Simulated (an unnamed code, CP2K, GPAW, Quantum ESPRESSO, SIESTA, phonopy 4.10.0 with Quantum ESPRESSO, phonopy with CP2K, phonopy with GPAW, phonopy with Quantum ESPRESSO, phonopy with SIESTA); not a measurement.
**H4C (I-43m): phonons from several programs**

Wanted: supercells of H4C (I-43m) of one size, with several sources of forces.

Method: DFT LDA, plane waves, GBRV ultrasoft pseudopotentials (first level), in Quantum ESPRESSO 7.5.

## Step 1: The structure

The structure is cubic, space group I-43m (No. 217). Conventional cell: a = 4.958 Å, b = 4.958 Å, c = 4.958 Å, α = 90.00°, β = 90.00°, γ = 90.00°. Nearest to H lie 1 C at 1.09 Å. Nearest to C lie 4 H at 1.09 Å. Farther neighbours are not listed.

## Step 2: A first look

A cheap run with smearing and empty bands tells whether the crystal has a gap, which sets the smearing width and the k meshes later on.

This step: DFT LDA, scalar-relativistic, plane waves, PAW; PAW set soft_1 (unnamed code).

The input, input.yaml:

```yaml
crystal:
  lattice:
    - [2.47892468, 2.47892468, 2.47892468]
    - [-2.47892468, 2.47892468, 2.47892468]
    - [-2.47892468, -2.47892468, 2.47892468]
  atoms:
    - { symbol: H, position: [0.0, 0.0, 0.25368713] }
    - { symbol: H, position: [0.0, 0.74631287, 0.0] }
    - { symbol: H, position: [0.74631287, 0.25368713, 0.74631287] }
    - { symbol: H, position: [0.25368713, 0.0, 0.0] }
    - { symbol: C, position: [0.0, 0.0, 0.0] }
kpoints:
  mp_grid: { grid: [6, 6, 6] }
hamiltonian:
  xc: lda
  pseudopotentials: { kind: paw, paw: { folder: soft_1 }, xc_functional: pbe }
scf:
  occupations: { method: gaussian, width: 0.1 }
output:
  forces: true
  stress: true
  eigenvalues: true
```

The run is started by

```console
$ dft run input.yaml --threads 4 --pin off --max-ram 9216MiB --backend cpu --events-out ev --progress --plain --runs-dir out
```

Numbers of over 12 decimals in the logs are rounded to 6 here.

What it wrote:

```text
Engine: dft, x86_64-unknown-linux-gnu
Pseudopotentials: kind: paw
Pseudopotential: H, paw, valence charge 1, recommended cutoff 420 eV (normal), soft_1/H.paw
Pseudopotential: C, paw, valence charge 4, recommended cutoff 420 eV (normal), soft_1/C.paw
Functional definition: SPW92
  exchange = slater_x
  correlation = pw_c
Crystal: 5 atoms, lattice volume = 60.933 Å³
Basis set: ecut = 420 eV, 1205 PW (Γ)
Bands: 9, of which v1, the nominal top of the filled ones, is band 4 counted from 1 (3 counted from 0)
Symmetry: 24 space group operations
Space group: I-43m (ITA 217), of the structure as read, at distance tolerance 3.9e-5 Å
k-points: 16 of 216 (time reversal used)
Non-local potential: H, projectors of the file, l = 0: 2, l = 1: 1
Non-local potential: C, projectors of the file, l = 0: 2, l = 1: 2, l = 2: 1
PAW form: soft (Blöchl's): semilocal exchange-correlation on the pseudo side does not see the compensation charge
[...]
Σ components = -306.304740   (vs F -306.304740, Δ=0.00e0)
--- Forces (eV/Å), atoms counted from 1 ---
  atom   1  H     -0.19094058    -0.19094058     0.19094058
  atom   2  H      0.19094058    -0.19094058    -0.19094058
  atom   3  H     -0.19094058     0.19094058    -0.19094058
  atom   4  H      0.19094058     0.19094058     0.19094058
  atom   5  C      0.00000000    -0.00000000     0.00000000
  max |Σ_I F_I| component: 1.64e-16 eV/Å
--- Stress (GPa, compression-positive) ---
        0.617801       0.000000      -0.000000
        0.000000       0.617801       0.000000
       -0.000000       0.000000       0.617801
  P = ⅓ Tr σ = 0.6178 GPa (6.178 kbar)
--- Band table (eV; the first three rows and the last of 16) ---
  k-point 0: bands = ["-14.6430", "-6.5609", "-6.5609", "-6.5609", "0.7257", "5.6771", "5.6771", "5.6771"]
  k-point 1: bands = ["-14.5874", "-6.7820", "-6.6308", "-6.5644", "1.1778", "5.2507", "5.3418", "6.1955"]
  k-point 2: bands = ["-14.4713", "-7.1931", "-6.7651", "-6.5723", "2.1601", "4.5158", "4.6406", "7.5859"]
  k-point 15: bands = ["-14.2529", "-7.1445", "-7.1445", "-7.1445", "3.8434", "3.8434", "6.8142", "6.8142"]
[key lines of the parts left out:]
SCF converged after 7 iterations
Free energy (F): -306.304740 eV
Fermi energy:    -2.916651 eV
```

Elapsed: 0.87 s, on 4 threads of AMD EPYC 9R45 (Zen 5), shared host; peak memory 0.33 GiB.

Worked out from the results:

```
pressure          : 0.6178 GPa
gap on the k-mesh : 7.287 eV
volume per atom   : 12.19 Å³
```

A gap of 7.3 eV opens on this mesh, so the crystal is taken as an insulator; the start stands at 0.62 GPa.

## Step 3: Relaxing the cell, Quantum ESPRESSO LDA

A level has its own equilibrium cell, which is sought here; levels that aren't relaxed below take the first one's cell. Plane waves with GBRV ultrasoft potentials: the basis doesn't move with the atoms and converges with the cutoff.

This step: DFT LDA, plane waves, GBRV ultrasoft pseudopotentials (Quantum ESPRESSO 7.5).

The input, relax.py:

```python
import os
import numpy as np
from ase.io import read, write
from ase.calculators.espresso import Espresso, EspressoProfile
from ase.constraints import FixSymmetry
from ase.optimize import BFGS
from ase.filters import FrechetCellFilter

def calculator(label):
    return Espresso(profile=EspressoProfile(command='mpirun -n 4 pw.x -nk 4', pseudo_dir=os.path.abspath('pseudo')), directory=label,
                    pseudopotentials={'H': 'H.upf', 'C': 'C.upf'}, kpts=(6, 6, 6),
                    input_data=dict(ecutwfc=61.0, ecutrho=366.0, occupations='smearing', smearing='gaussian', degauss=0.002, conv_thr=1e-10,
                                    mixing_beta=0.7, electron_maxstep=200, tprnfor=True, tstress=True))

atoms = read('POSCAR')
atoms.set_constraint(FixSymmetry(atoms, symprec=1e-3))
atoms.calc = calculator('relax')
opt = BFGS(FrechetCellFilter(atoms), trajectory='relax.traj')
if not opt.run(fmax=0.002, steps=80):
    raise RuntimeError('relaxation not converged')
print('cell', atoms.cell.cellpar().round(4), 'volume per atom', round(atoms.get_volume() / len(atoms), 4))
```

The input, POSCAR:

```
H  C 
 1.0000000000000000
     2.4789246800000000    2.4789246800000000    2.4789246800000000
    -2.4789246800000000    2.4789246800000000    2.4789246800000000
    -2.4789246800000000   -2.4789246800000000    2.4789246800000000
 H   C  
   4   1
Direct
  0.0000000000000000  0.0000000000000000  0.2536871300000000
  0.0000000000000000  0.7463128700000000  0.0000000000000000
  0.7463128700000001  0.2536871300000000  0.7463128700000001
  0.2536871300000000  0.0000000000000000  0.0000000000000000
  0.0000000000000000  0.0000000000000000  0.0000000000000000
```

The run is started by

```console
$ python relax.py
```

What it wrote:

```text
[banners, grids, parts of the stress and lines that vanish by symmetry left out]
[clock times left out]
Step          Energy          fmax
BFGS:    0     -220.116495        0.481505
BFGS:    1     -220.126639        0.237446
BFGS:    2     -220.130003        0.047135
BFGS:    3     -220.130126        0.050822
[...]
BFGS:   12     -220.225509        0.026821
BFGS:   13     -220.225576        0.001639
cell [  3.6797   3.6797   3.6797  70.5288 109.4712  70.5288] volume per atom 7.6706
```

Step by step:

```
step  energy less that of the first step (eV)  largest force (eV/Å)  volume (Å³)
   1                                   0.0000                0.4815        60.93
   2                                  -0.0101                0.2374        60.98
   3                                  -0.0135                0.0157        61.00
   4                                  -0.0136                0.0033        60.97
   5                                  -0.0147                0.0676        60.66
   6                                  -0.0168                0.1519        59.90
   7                                  -0.0233                0.3149        57.31
   8                                  -0.0416                0.5482        50.83
   9                                  -0.0597                0.6697        45.08
  10                                  -0.0729                0.7111        39.98
  11                                  -0.0825                0.6215        37.64
  12                                  -0.1022                0.2982        37.18
  13                                  -0.1090                0.0312        38.56
  14                                  -0.1091                0.0019        38.35
```

```
     cell as run  before  after   change
           a (Å)   4.294  3.680  -14.3 %
           b (Å)   4.294  3.680  -14.3 %
           c (Å)   4.294  3.680  -14.3 %
volume (Å³/atom)   12.19   7.67  -37.1 %
```

The atoms that moved most (Å, as changes of fractional coordinates times the final cell):

```
atom      dx      dy      dz  length
  H3  -0.099   0.099  -0.099   0.171
  H1  -0.099  -0.099   0.099   0.171
  H2   0.099  -0.099  -0.099   0.171
  H4   0.099   0.099   0.099   0.171
```

The relaxed structure:

```cif
data_structure
_symmetry_space_group_name_H-M 'P 1'
_symmetry_Int_Tables_number 1
_cell_length_a 3.6797
_cell_length_b 3.6797
_cell_length_c 3.6797
_cell_angle_alpha 70.529
_cell_angle_beta 109.471
_cell_angle_gamma 70.529
_cell_volume 38.35
loop_
_atom_site_label
_atom_site_type_symbol
_atom_site_fract_x
_atom_site_fract_y
_atom_site_fract_z
_atom_site_occupancy
H1 H 0.00000 0.00000 0.30014 1
H2 H 0.00000 0.69986 0.00000 1
H3 H 0.69986 0.30014 0.69986 1
H4 H 0.30014 0.00000 0.00000 1
C5 C 0.00000 0.00000 0.00000 1
```

Numbers from this step:

```yaml
volume_per_atom: 7.671 Å³
```

The cutoff is raised for this step, since the stress converges more slowly than the forces and a low one would shrink the cell.

## Step 4: Displaced cells, Quantum ESPRESSO LDA (own cell)

Moving one atom of a 2×2×2 supercell by 0.02 Å and reading all forces gives a row of force constants; symmetry keeps the number of cells small.

The input, forces.py:

```python
import os
import numpy as np
from ase.io import read, write
from ase.calculators.espresso import Espresso, EspressoProfile
from glob import glob

def calculator(label):
    return Espresso(profile=EspressoProfile(command='mpirun -n 4 pw.x -nk 4', pseudo_dir=os.path.abspath('pseudo')), directory=label,
                    pseudopotentials={'H': 'H.upf', 'C': 'C.upf'}, kpts=(3, 3, 3),
                    input_data=dict(ecutwfc=45.0, ecutrho=270.0, occupations='smearing', smearing='gaussian', degauss=0.002, conv_thr=1e-10,
                                    mixing_beta=0.7, electron_maxstep=200, tprnfor=True, tstress=False))

forces = []
for name in sorted(glob('POSCAR-*')):
    atoms = read(name, format='vasp')
    atoms.calc = calculator(name.replace('POSCAR', 'disp'))
    forces.append(atoms.get_forces())
    print(name, 'energy', round(atoms.get_potential_energy(), 6), 'eV  largest force', round(float(abs(forces[-1]).max()), 5), 'eV/A', flush=True)
np.save('forces.npy', np.array(forces))
```

The input, POSCAR:

```
H  C 
 1.0000000000000000
     2.1244525000000007    2.1244524999999999    2.1244525000000012
    -2.1244525000000003    2.1244525000000012    2.1244524999999990
    -2.1244524999999990   -2.1244525000000012    2.1244525000000012
 H   C  
   4   1
Direct
 -0.0000000000000001 -0.0000000000000000  0.3001378000000001
  0.0000000000000000  0.6998622000000000 -0.0000000000000000
  0.6998622000000000  0.3001377999999998  0.6998622000000002
  0.3001378000000000 -0.0000000000000000 -0.0000000000000000
  0.0000000000000000 -0.0000000000000000 -0.0000000000000000
```

The input, displace.py:

```python
import phonopy
from phonopy.interface.calculator import read_crystal_structure, write_supercells_with_displacements

cell, info = read_crystal_structure('POSCAR', interface_mode='vasp')
ph = phonopy.Phonopy(cell, supercell_matrix=[2, 2, 2], primitive_matrix='P')
ph.generate_displacements(distance=0.02)
write_supercells_with_displacements('vasp', ph.supercell, ph.supercells_with_displacements)
ph.save('phonopy_disp.yaml')
print(len(ph.supercells_with_displacements), 'displaced supercells of', len(ph.supercell), 'atoms')
```

The run is started by

```console
$ python displace.py
$ python forces.py
```

What it wrote:

```text
POSCAR-001 energy -1761.785904 eV  largest force 0.15075 eV/A
POSCAR-002 energy -1761.785865 eV  largest force 0.15419 eV/A
POSCAR-003 energy -1761.77704 eV  largest force 0.6014 eV/A
POSCAR-004 energy -1761.777709 eV  largest force 0.54347 eV/A
```

The largest force components lie between 0.15 and 0.60 eV/Å. The forces are taken at 45 Ry, well under the cutoff of the relaxation, so they carry a larger basis error.

## Step 5: From forces to phonons, Quantum ESPRESSO LDA (own cell)

Forces over shifts give the constants, symmetry fills in the rest, and the drift of the forces is removed so that the acoustic modes vanish at Γ. Only wavevectors that fit the supercell are exact.

The input, phonons.py:

```python
import numpy as np
import phonopy

ph = phonopy.load('phonopy_disp.yaml', produce_fc=False, is_nac=False)
f = np.load('forces.npy')
ph.forces = f - f.mean(axis=1, keepdims=True)
ph.produce_force_constants()
ph.symmetrize_force_constants()
ph.run_mesh([2, 2, 2], is_gamma_center=True)
for q, w, x in zip(ph.mesh.qpoints, ph.mesh.weights, ph.mesh.frequencies):
    print('q', np.round(q, 4), 'weight', w, 'THz', np.round(x, 3))
ph.run_mesh([15, 15, 15], is_gamma_center=True)
ph.run_thermal_properties(temperatures=[100, 300], cutoff_frequency=0.05)
for t, F, S, C in zip(*ph.thermal_properties.thermal_properties):
    print(f'T {t:.0f} K  F {F:.3f} kJ/mol  S {S:.3f} J/K/mol  Cv {C:.3f} J/K/mol')
```

The run is started by

```console
$ python phonons.py
```

What it wrote:

```text
q [0. 0. 0.] weight 1 THz [-0.    -0.     0.     6.31   6.31   6.31  36.799 36.799 36.799 42.707
 42.707 87.782 92.364 92.364 92.364]
q [-0.5  0.   0. ] weight 6 THz [ 0.358  3.783  4.282  4.971  5.097  5.802 36.543 37.126 37.404 43.273
 43.993 88.211 92.351 92.461 92.467]
q [-0.5 -0.5 -0.5] weight 1 THz [ 3.244  3.244  3.244  5.165  5.165  5.165 36.617 36.617 36.617 45.552
 45.552 88.61  92.45  92.45  92.45 ]
T 100 K  F 116.322 kJ/mol  S 27.898 J/K/mol  Cv 35.322 J/K/mol
T 300 K  F 105.352 kJ/mol  S 75.695 J/K/mol  Cv 50.493 J/K/mol
```

Worked out from the results:

```
share of modes beyond 3i cm⁻¹ on the dense interpolated mesh       : 0.0049
lowest frequency on the path                                       : -35.16 cm⁻¹
highest optical zone-centre mode (no LO-TO term)                   : 3081 cm⁻¹
lowest optical zone-centre mode                                    : 210.5 cm⁻¹
lowest mode on the q mesh (acoustic ones at the zone centre apart) : 11.93 cm⁻¹
```

No LO-TO term; unit eigenvectors of the mass-weighted matrix. Modes at Γ, with each element's share of the kinetic energy:

```
mode  frequency (cm⁻¹)  symmetry  H %  C %
   1               0.0        T2   25   75
   2               0.0        T2   25   75
   3               0.0        T2   25   75
   4             210.5        T1  100    0
   5             210.5        T1  100    0
   6             210.5        T1  100    0
   7            1227.5        T2   84   16
   8            1227.5        T2   84   16
   9            1227.5        T2   84   16
  10            1424.6         E  100    0
  11            1424.6         E  100    0
  12            2928.1        A1  100    0
  13            3080.9        T2   91    9
  14            3080.9        T2   91    9
  15            3080.9        T2   91    9
```

Displacements in mode 4 (210.5 cm⁻¹), the largest set to 1:
```
H1   0.10 -0.27 -0.17
H2   1.00  0.27  0.73
H3  -0.10 -0.83 -0.73
H4  -1.00  0.83  0.17
C5   0.00  0.00  0.00
```

Displacements in mode 15 (3080.9 cm⁻¹), the largest set to 1:
```
H1  -0.31 -0.36  0.32
H2  -1.00  1.00  1.00
H3  -0.33  0.33 -0.38
H4   0.35  0.30  0.30
C5   0.11 -0.11 -0.10
```

Frequencies (cm⁻¹) at each irreducible wavevector; negative means imaginary. Frequencies by wavevector:

```
 q (fractions)  star  mode 1  mode 2  mode 3  mode 4  mode 13  mode 14  mode 15
         0 0 0     1       0       0       0   210.5     3081     3081     3081
      -0.5 0 0     6   11.93   126.2   142.8   165.8     3081     3084     3084
-0.5 -0.5 -0.5     1   108.2   108.2   108.2   172.3     3084     3084     3084
```

Phonopy, no LO-TO term. Phonon branches along the path, in cm⁻¹:

```
    point  branch 1  branch 2  branch 3  branch 4  branch 12  branch 13  branch 14  branch 15
        Γ         0         0         0       210       2928       3081       3081       3081
  halfway        98        98       143       158       2941       3082       3082       3084
        H       108       108       108       172       2956       3084       3084       3084
  halfway       122       123       131       145       2949       3083       3084       3084
        N        12       126       143       166       2942       3080       3084       3084
  halfway       -33        78       124       187       2935       3081       3082       3084
        Γ         0         0         0       210       2928       3081       3081       3081
  halfway        61        61       142       166       2937       3081       3081       3084
        P        63        63        63       119       2946       3082       3082       3082
  halfway        67       104       148       148       2947       3083       3084       3084
        H       108       108       108       172       2956       3084       3084       3084
jump to P        63        63        63       119       2946       3082       3082       3082
  halfway        65       103       123       125       2944       3081       3083       3084
        N        12       126       143       166       2942       3080       3084       3084
```

The phonon density of states has structure finer than the step of the table below, so its rows give means over 100 cm⁻¹, whole bins alone (the curve runs from -45 to 3187 cm⁻¹). Peaks (cm⁻¹: height): C 138.0: 0.0173, 1235.7: 0.00746, 3085.6: 0.00473; H 158.3: 0.0292, 1235.7: 0.0407, 1459.3: 0.0272, 2943.3: 0.0169, 3085.6: 0.0467.

Phonopy on the run's constants, 19x19x19 mesh, Gaussian sigma 23.1 cm-1. The phonon density of states by wavenumber; means over each step; values in 1/cm⁻¹/cell:

```
wavenumber (cm⁻¹)        C        H
              100   0.0134   0.0155
              200  0.00600   0.0196
              300   1.0e-5   8.2e-4
              400        0        0
              500        0        0
              600        0        0
              700        0        0
              800        0        0
              900        0        0
             1000        0        0
             1100   3.2e-6   2.1e-5
             1200  0.00340   0.0186
             1300  0.00124  0.00677
             1400   2.7e-6  0.00786
             1500   7.5e-6   0.0120
             1600        0   7.0e-5
             1700        0        0
             1800        0        0
             1900        0        0
             2000        0        0
             2100        0        0
             2200        0        0
             2300        0        0
             2400        0        0
             2500        0        0
             2600        0        0
             2700        0        0
             2800        0   2.1e-6
             2900        0  0.00609
             3000   2.9e-4  0.00679
             3100  0.00246   0.0243
```

The thermal lines of the log leave the imaginary modes out and are not taken as results.

The lowest mode on the 2×2×2 mesh, acoustic ones at Γ apart, lies at 12 cm⁻¹. Between the solved points the interpolation dips to 35i cm⁻¹, which a larger supercell would have to confirm.

[end of part 1 of 4]

[Host names and launcher messages were left out of these logs when they were recorded.]

[Logs are printed without paths, hosts, clocks, repeated set-up lines and the standing remarks that a program may print on its own settings, such as how far it seeks lower states.]

[Hosts, paths, dates, database ids (printed as entryN), source tags and the programs' standing remarks are cut or masked in the printed files.]
